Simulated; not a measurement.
# C_Si in SiC (F-43m), charge +2, part 2 of 2

Wanted: the geometry of C_Si at charge +2 in SiC (F-43m), and the states that it brings. We take a cell of 54 host atoms with 1 Si taken out and 1 C put in.

Plane-wave PAW DFT, r2SCAN; relaxation and single points of a defect supercell at fixed charge in a uniform background.

So far. Step 2 (Relaxing the atoms, r2SCAN): Among the atoms that came to bonding distance: C18–C35 1.69 Å (from 1.89); C30–C35 1.69 Å (from 1.89); C34–C35 1.69 Å (from 1.89).

## Step 3: Levels and charges at this geometry

Level of this step: plane-wave PAW DFT, r2SCAN; single point of a charged defect supercell on the structure relaxed with r2SCAN; PAW set soft_1.

This run also reports how far each state near the gap is spread, and the spin density at the nuclei.

Input file qp2_M2.point/input.yaml:

```yaml
crystal:
  checkpoint: "../qp2_M2.relax.run"
  host: checkpoint
total_charge: 2
basis:
  ecutwfc: 500
  xc_grid: 2
hamiltonian:
  xc: r2scan
  pseudopotentials: { kind: paw, paw: { folder: soft_1 } }
kpoints:
  mp_grid: { grid: [2, 2, 2], shift: [0.5, 0.5, 0.5] }
magnetization:
  spin_polarized: true
  initial_magnetization: 2
  spin_locking: { lock_magnetization: hard }
scf:
  occupations: { method: fixed }
  max_iter: 80
output:
  forces: true
  eigenvalues: true
  charged_corrections:
    epsilon: 7.06
    static_epsilon: 10.43
    defect_position: [0.333333, 0.666667, 0.666667]
  eigenstates: { localisation: true }
  populations: true
  efg: {}
  band_densities: [{ bands: [v1, v1] }, { bands: [c1, c1] }]
  write_density: true
  write_potential: true
  volumetric_format: npy
checkpoint:
  read: "../qp2_M2.relax.run"
  write: "../qp2_M2.point.run"
  compress: false
  write_wavefunctions: false
  write_every: 100000
```

The run is started by

```
dft run input.yaml --threads 4 --pin off --max-ram 7536MiB --backend cpu --events-out ev --progress --plain --runs-dir out
```

Numbers of over 12 decimals in the logs are rounded to 6 here.

Log:

```text
[...]
crystal.checkpoint: the structure is that of <dir>, a `relax` run, at its step 5: its result, under r2scan at a charge of 2 e; 54 atoms read, 0 with a starting moment; crystal.structure_sha256 for this input is
[...]
Crystal: 54 atoms, lattice volume = 558.142 Å³
Basis set: ecut = 500 eV, 14163 PW (Γ), exchange–correlation on 144×144×144 points (8 copies of the dense FFT grid, shifted against one another)
Bands: 162, of which v1, the nominal top of the filled ones, is band 107 counted from 1 (106 counted from 0)
Symmetry: 1 space group operations
[...]
k-points: 4 of 8 (time reversal used)
[...]
Stability of the state it starts from, as read at its close in the collinear treatment: not read, because the mixer in use, unlike msr1, does not test its closes by its own steps (another_mixer); its run was given moments
Starting moments: Σ|m| = 2 μB on 54 of 54 sites; this step starts from the density that it was given
[...]
SCF iter   1: F=—  HF=-23692.450374 eV  |F-HF|=—  |Δ(HF+E_count)|=         —  Δρ=1.24e-6 (↑1.23e-6 ↓1.24e-6)  dr2=2.19e-8  dr2_τ=9.63e-11  dr2_m=1.59e-11  M=2.000 μB ∫|m|=2.232 μB  β_m=1.20  ethr=3.24e-11  ⟨swp⟩=3.0  Hψ=3039  notcnv=0
[...]
SCF iter   2: F=-23692.450374 eV  HF=-23692.450374 eV  |F-HF|=5.06e-9  |Δ(HF+E_count)|=   3.79e-9  Δρ=9.38e-7 (↑9.33e-7 ↓9.38e-7)  dr2=1.24e-8  dr2_τ=5.48e-11  dr2_m=2.21e-12  M=2.000 μB ∫|m|=2.232 μB  ethr=1.02e-11  ⟨swp⟩=7.0  Hψ=5765  notcnv=0
SCF 1 converged in 2 iterations: F = -23692.450374 eV  dr2 = 1.24e-8
[...]
this state was not tested for a lower state beside it, because the mixer in use, unlike msr1, does not test its closes by its own steps (another_mixer; see scf.mixing.algorithm and scf.lower_state_search)
SCF converged after 2 iterations
Magnetization: 2.0000 μB (108.0000 up, 106.0000 down)
Absolute magnetization: 2.2355 μB (∫|ρ↑−ρ↓|, with the PAW one-centre terms)
[...]
Per-site moments (μB) at R_I (Å): [(0.00209344, 0.777394), (0.040946, 0.777194), (0.00226009, 0.777193), [... 51 left out ...]
Free energy (F): -23692.450374 eV
[...]
Internal energy: -23692.450374 eV  (E = F + TS)
E sigma→0 (E₀):  -23692.450374 eV
Fermi energy:    8.981880 (↑ 9.086325, ↓ 8.675577) eV
[...]
--- Forces (eV/Å), atoms counted from 1 ---
  atom   1  Si     0.00086815     0.00000936     0.00116744
  atom   2  C     -0.00014999    -0.00019931    -0.00025319
  [... 15 atoms left out ...]
  atom  18  C      0.00509020     0.00273102     0.00017615
  [... 2 atoms left out ...]
  atom  21  Si    -0.00025408    -0.00029263     0.00201838
  [... 1 atom left out ...]
  atom  23  Si    -0.00177966     0.00044587    -0.00271581
  [... 6 atoms left out ...]
  atom  30  C      0.00581346     0.00219110    -0.00010555
  atom  31  Si    -0.00051726    -0.00056457     0.00049188
  [... 2 atoms left out ...]
  atom  34  C      0.00244185     0.00014379     0.00327269
  atom  35  C     -0.01522725    -0.00951099    -0.00398296
  atom  36  C      0.00476205     0.00559294     0.00526385
  [... 14 atoms left out ...]
  atom  51  Si    -0.00081768     0.00015384     0.00181548
  [... 1 atom left out ...]
  atom  53  Si    -0.00016977    -0.00181405    -0.00272143
  [... 1 atom left out ...]
  max |Σ_I F_I| component: 6.95e-3 eV/Å
--- PAW observables at the nuclei: V_zz in 10²¹ V/m², potentials from the cell's mean, atoms counted from 1 ---
  [... 34 lines on atoms farther from the defect left out ...]
  atom  18  C  V_zz =    +2.167497   η = 0.0742   by run symmetry: allowed
            electrostatic potential = -417.142024 V   contact ρ = 865.728791 e/Å³   contact ρ_s (e/Å³): all electrons +0.089013, valence +0.162575
  [... 4 lines on atoms farther from the defect left out ...]
  atom  21  Si V_zz =    +0.758029   η = 0.8859   by run symmetry: allowed
[...]
atom  23  Si V_zz =    +0.757171   η = 0.9523   by run symmetry: allowed
[...]
atom  30  C  V_zz =    +2.170352   η = 0.0742   by run symmetry: allowed
[...]
atom  31  Si V_zz =    +0.758391   η = 0.9461   by run symmetry: allowed
[...]
atom  34  C  V_zz =    +2.170027   η = 0.0742   by run symmetry: allowed
[...]
atom  35  C  V_zz =    +0.065127   η = 0.0801   by run symmetry: allowed
[...]
atom  36  C  V_zz =    +2.296117   η = 0.0002   by run symmetry: allowed
[...]
atom  51  Si V_zz =    +0.758587   η = 0.8833   by run symmetry: allowed
[...]
atom  53  Si V_zz =    +0.757212   η = 0.9509   by run symmetry: allowed
[...]
--- Charged-cell corrections in eV (Makov–Payne, q = +2.000 e, ε = 7.060 of the electrons, 10.430 with the ions) ---
[...]
E_corr1          = +1.430985  (monopole, q²α_M/2εL)
  F Makov-Payne    = n/a  (the rows are of the electrons' constant alone; dft place-levels tells what screens the charge)
[...]
--- Band table (eV; the first three rows and the last of 8) ---
[...]
[... further k-points left out ...]
--- Löwdin populations: 54 sites ---
  site symbol       q [e]    m [muB]
     0     Si      2.9202    -0.0081
     1      C      4.9316     0.0655
  [... 15 atoms left out ...]
    17      C      4.6384     0.1000
  [... 2 atoms left out ...]
    20     Si      2.9495    -0.0090
  [... 1 atom left out ...]
    22     Si      2.9497    -0.0097
  [... 6 atoms left out ...]
    29      C      4.6386     0.0999
    30     Si      2.9497    -0.0097
  [... 2 atoms left out ...]
    33      C      4.6385     0.1000
    34      C      3.8761    -0.0099
    35      C      4.6411     0.0978
  [... 14 atoms left out ...]
    50     Si      2.9495    -0.0090
  [... 1 atom left out ...]
    52     Si      2.9497    -0.0097
  [... 1 atom left out ...]
  spilling = 0.009486 (of n_electrons = 214.000000)
--- Band densities, each state counted as filled ---
  window                                       electrons  max residual (eV)  cut levels
  bands: [v1, v1]                    1.000000 + 1.000000             1.9e-5           2
  bands: [c1, c1]                    1.000000 + 1.000000             1.8e-5           2
```

Run time: 63 s. Hardware: 4 threads of Intel Xeon Platinum 8259CL at 2.50GHz (Skylake/Cascade Lake), shared host; peak memory 2.8 GiB.

From eigenstates.tsv, first k-point; energies on the run's zero. The participation number counts the atoms that a state is spread over, of 54; bands count from 0.

```tsv
spin	band	energy (eV)	occupation	participation	largest share on	share
down	100	8.435	1.00	34.6	C40	0.06
down	101	8.435	1.00	34.6	C44	0.08
down	102	8.467	1.00	36.9	C18	0.04
down	103	8.580	1.00	39.7	C18	0.04
down	104	8.675	1.00	39.5	C36	0.05
down	105	8.676	1.00	39.5	C36	0.05
down	106	9.216	0.00	40.1	C36	0.04
down	107	9.216	0.00	40.1	C36	0.04
down	108	12.101	0.00	49.0	C35	0.03
down	109	12.157	0.00	49.7	Si51	0.03
down	110	12.157	0.00	49.7	Si17	0.03
up	102	8.349	1.00	37.2	C34	0.04
up	103	8.447	1.00	41.0	C18	0.04
up	104	8.555	1.00	39.8	C36	0.05
up	105	8.555	1.00	39.8	C36	0.05
up	106	9.086	1.00	40.3	C36	0.04
up	107	9.086	1.00	40.3	C36	0.04
up	108	12.080	0.00	48.8	C35	0.03
up	109	12.136	0.00	49.7	Si51	0.03
up	110	12.136	0.00	49.7	Si17	0.03
up	111	12.369	0.00	36.4	C35	0.08
up	112	12.899	0.00	50.8	Si51	0.03
```

Under r2SCAN at the first k-point of a 2×2×2 shifted mesh, the highest filled state is spin up, spread over 40 of 54 atoms, and the lowest empty one, 0.13 eV above it, is spin down, spread over 40 of 54 atoms.

Valence electrons by atom (Löwdin), nearest atoms first, with the excess over far atoms of the same element, which can also hold differences between inequivalent host sites (the log counts sites from 0):

```tsv
atom	distance from the centre (Å)	electrons	excess
C35	0.01	3.876	-1.046
C36	1.68	4.641	-0.281
C34	1.69	4.639	-0.283
C30	1.70	4.639	-0.283
C18	1.70	4.638	-0.283
Si53	3.04	2.950	0.026
Si23	3.04	2.950	0.026
Si51	3.04	2.950	0.026
```

The largest moments in the atoms' spheres: C16 0.06, C12 0.06, C28 0.06, C8 0.05, C4 0.05, C46 0.05 μB.

Isotropic hyperfine couplings from the contact spin densities (Fermi contact term with core polarisation, no dipolar part), the largest:

```tsv
atom	isotope	distance from the centre (Å)	contact spin density (e/Å³)	A (MHz)
Si33	29Si	3.05	-0.160	10.5
Si17	29Si	3.06	-0.160	10.5
Si29	29Si	3.06	-0.160	10.5
Si31	29Si	3.04	-0.158	10.4
Si23	29Si	3.04	-0.158	10.4
Si53	29Si	3.04	-0.158	10.4
Si21	29Si	3.04	-0.158	10.4
Si13	29Si	3.05	-0.158	10.4
Si51	29Si	3.04	-0.158	10.4
Si25	29Si	3.05	-0.158	10.4
```

Spin density in the ac plane at fractional y = 0.667, through the centre, with atoms of Si and C within 0.45 Å of it.

Ten even steps from '0' (-0.29 × 1e-2 e/Å³) to '9' (2.89 × 1e-2 e/Å³), each cell a mean:
```
00001100000011100000011000
11100000111000000111000000
13321001133210000122110000
23552101245421001123311001
24785200148742100134431100
24797410137984210124543100
13577420024675310123443210
11344310011233211011222110
10011100000011100000011000
11100000011000000111000000
12210001133211000122110001
23431001246642101234321001
24543100258974200135532101
24554310147875310134553200
13444321124444320123443310
11222211011222110011222211
11011100010001000000011100
11100000011000000111000000
23211000122110000122110001
23431100123321001123321001
24543100124532100134532101
23554210124543210124543100
12444321012333210123333210
11222211011122111011121110
```
Columns run along a (9.2 Å), rows up along c (9.2 Å). Atoms in or near the plane, at fractional coordinates: Si at (0.00, 0.00), Si at (0.00, 0.33), Si at (0.00, 0.67), Si at (0.33, 0.00), Si at (0.33, 0.34), C at (0.33, 0.67), Si at (0.67, 0.00), Si at (0.66, 0.34), Si at (0.66, 0.67).

Valence density in the ac plane at fractional y = 0.667, through the centre, with atoms of Si and C within 0.45 Å of it. It is the smooth field of the valence electrons, not physical close to the nuclei.

Values in e/Å³, 13 rows by 16 columns, each cell a mean:
```
0.3 0.3 0.2 0.2 0.3 0.3 0.3 0.3 0.2 0.2 0.3 0.3 0.3 0.2 0.2 0.2
0.5 0.6 0.3 0.1 0.2 0.5 0.6 0.3 0.1 0.1 0.3 0.6 0.5 0.2 0.1 0.2
0.4 0.9 0.9 0.4 0.3 0.5 0.9 0.8 0.4 0.2 0.3 0.7 0.9 0.6 0.3 0.2
0.4 0.7 0.9 0.8 1.1 1.2 1.0 0.9 0.7 0.4 0.3 0.5 0.7 0.7 0.6 0.3
0.2 0.3 0.3 0.3 0.8 1.4 1.1 0.4 0.3 0.3 0.2 0.2 0.3 0.3 0.3 0.2
0.5 0.5 0.2 0.1 0.2 0.7 0.9 0.4 0.1 0.1 0.3 0.5 0.4 0.2 0.1 0.2
0.5 0.9 0.6 0.3 0.2 0.4 0.9 0.8 0.4 0.2 0.3 0.7 0.8 0.4 0.2 0.2
0.5 0.8 0.9 0.6 0.3 0.4 0.8 0.9 0.7 0.4 0.3 0.6 0.9 0.8 0.5 0.3
0.2 0.4 0.4 0.4 0.3 0.2 0.3 0.4 0.3 0.3 0.2 0.3 0.4 0.4 0.4 0.2
0.4 0.4 0.2 0.1 0.2 0.4 0.4 0.3 0.1 0.2 0.3 0.4 0.3 0.2 0.1 0.3
0.5 0.7 0.4 0.2 0.1 0.4 0.7 0.5 0.2 0.1 0.3 0.6 0.7 0.3 0.1 0.2
0.5 0.9 0.9 0.5 0.3 0.4 0.8 0.9 0.6 0.3 0.3 0.7 0.9 0.7 0.4 0.3
0.3 0.6 0.6 0.6 0.3 0.2 0.5 0.6 0.6 0.4 0.2 0.4 0.6 0.6 0.5 0.2
```
Columns run along a (9.2 Å), rows up along c (9.2 Å). Atoms in or near the plane, at fractional coordinates: Si at (0.00, 0.00), Si at (0.00, 0.33), Si at (0.00, 0.67), Si at (0.33, 0.00), Si at (0.33, 0.34), C at (0.33, 0.67), Si at (0.67, 0.00), Si at (0.66, 0.34), Si at (0.66, 0.67).

Electrostatic potential energy in the ac plane at fractional y = 0.667, through the centre, with atoms of Si and C within 0.45 Å of it. With pseudopotentials it is smooth inside the atoms' cores, unlike the true potential.

Ten even steps from '0' (-27 eV) to '9' (11 eV), each cell a mean:
```
41179972240489961320699840
10279997300489996201699984
76689999866789999866899998
98889999988899999988899999
98657999985589888986589888
58634887785358743577568743
14766761037668610137788501
61488971003899713623899613
41279995001799951321699841
11279999634899985212699985
76689999987899999766899999
98789999985689999987899999
98668988885358888886589888
67657852367568732477568633
14778730115888611126788501
61589841641699722623899614
41279972230489961321699841
11379997311589986212699984
76789999876799999877899999
98889999998899999988899999
98568988997579988986589888
67657853477558743577568743
14778730116878710127788500
61489831631799822723899613
```
Columns run along a (9.2 Å; values clipped at the 3rd and 97th percentile), rows up along c (9.2 Å). Atoms in or near the plane, at fractional coordinates: Si at (0.00, 0.00), Si at (0.00, 0.33), Si at (0.00, 0.67), Si at (0.33, 0.00), Si at (0.33, 0.34), C at (0.33, 0.67), Si at (0.67, 0.00), Si at (0.66, 0.34), Si at (0.66, 0.67).

From the caveats of place-levels on the r2SCAN run of this state at a 2×2×2 shifted mesh, each cut to its opening words:

- charge +2 (2 μB): it parts from the run at its places by a charge that spreads by about 2.8 Å along one vector (1.3 Å or more is wide), by its potential at epsilon 7.06, taken [...]
- charge +2 (2 μB): its alignment with the host at atomic sites is doubtful: the mean over the far sites moves by -0.1043 eV from their farther parts to their nearer, more than [...]
- charge +2 (2 μB): its moments are held at its close (magnetization.spin_locking), by a field of 0.036 eV a Bohr magneton, and its energy and levels are of the state that this [...]
- charge +2 (2 μB): flagged: stability check not made

## Step 4: What came out

```
charge                                                                 : +2
total moment                                                           : 2.00 μB, locked in the input
energy over the lowest state of this charge, uncorrected               : 0.13 eV
energy gained in the first finished relaxation of this state as set up : 2.44 eV, from the randomly displaced start
largest displacement from the ideal sites                              : 0.20 Å
neighbours of C35                                                      : C 1.69, C 1.69, C 1.69, C 1.69, Si 3.05, Si 3.05, Si 3.05, Si 3.05, Si 3.05, Si 3.05, Si 3.05, Si 3.05, Si 3.05, Si 3.05 Å
move of C35 off its site                                               : 0.00 Å
highest filled state at the first k-point                              : spin up, spread over 40 of 54 atoms
lowest empty state at the first k-point                                : 0.13 eV above it, spin down, spread over 40 of 54 atoms
largest moment in an atom's sphere                                     : 0.06 μB on C16; 16 others come within a tenth of that
```

What this shows: At charge +2 the cell relaxes by 2.44 eV from its start (a figure that depends in part on that start) in its first finished relaxation; after the last one (r2SCAN) atoms stand up to 0.20 Å from the ideal sites; at the first k-point the highest filled state is spread over 40 of 54 atoms and the lowest empty one lies 0.13 eV above it. place-levels (r2SCAN) holds charge +2 at 0 μB (lowest) and 2 μB (0.14 eV over the lowest), and puts (+2/+1) at 0.00 eV (with band filling) (no change of the lowest state) above the valence top, with a gap of 1.71 eV. Another run of this charge, with another spin or start, lies 0.13 eV lower under r2SCAN at a 2×2×2 shifted mesh, a margin that sampling or further relaxation can turn. The energy fell by 2.437 eV from the randomly displaced start; against the sites as typed, C34 ends farthest off, by 0.20 Å, once the mean shift is taken out. Under r2SCAN the spin or a carrier reads as spread out; as far as it is, those hyperfine couplings shrink as the cell grows and aren't those of a centre alone. Keep in mind: r2SCAN makes the gap too small and tends to spread out bound carriers.

[Logs are printed without paths, hosts, clocks, repeated set-up lines and the standing remarks that a program may print on its own settings, such as how far it seeks lower states.]

[Hosts, paths, dates, database ids (printed as entryN), source tags and the programs' standing remarks are cut or masked in the printed files.]

[A defect's name tells the site on which it was built; relaxed atoms can leave that site.]

[For some hosts the program warned that the k-mesh of the response run may be too coarse for force constants and the static dielectric constant; such warnings are not shown here.]
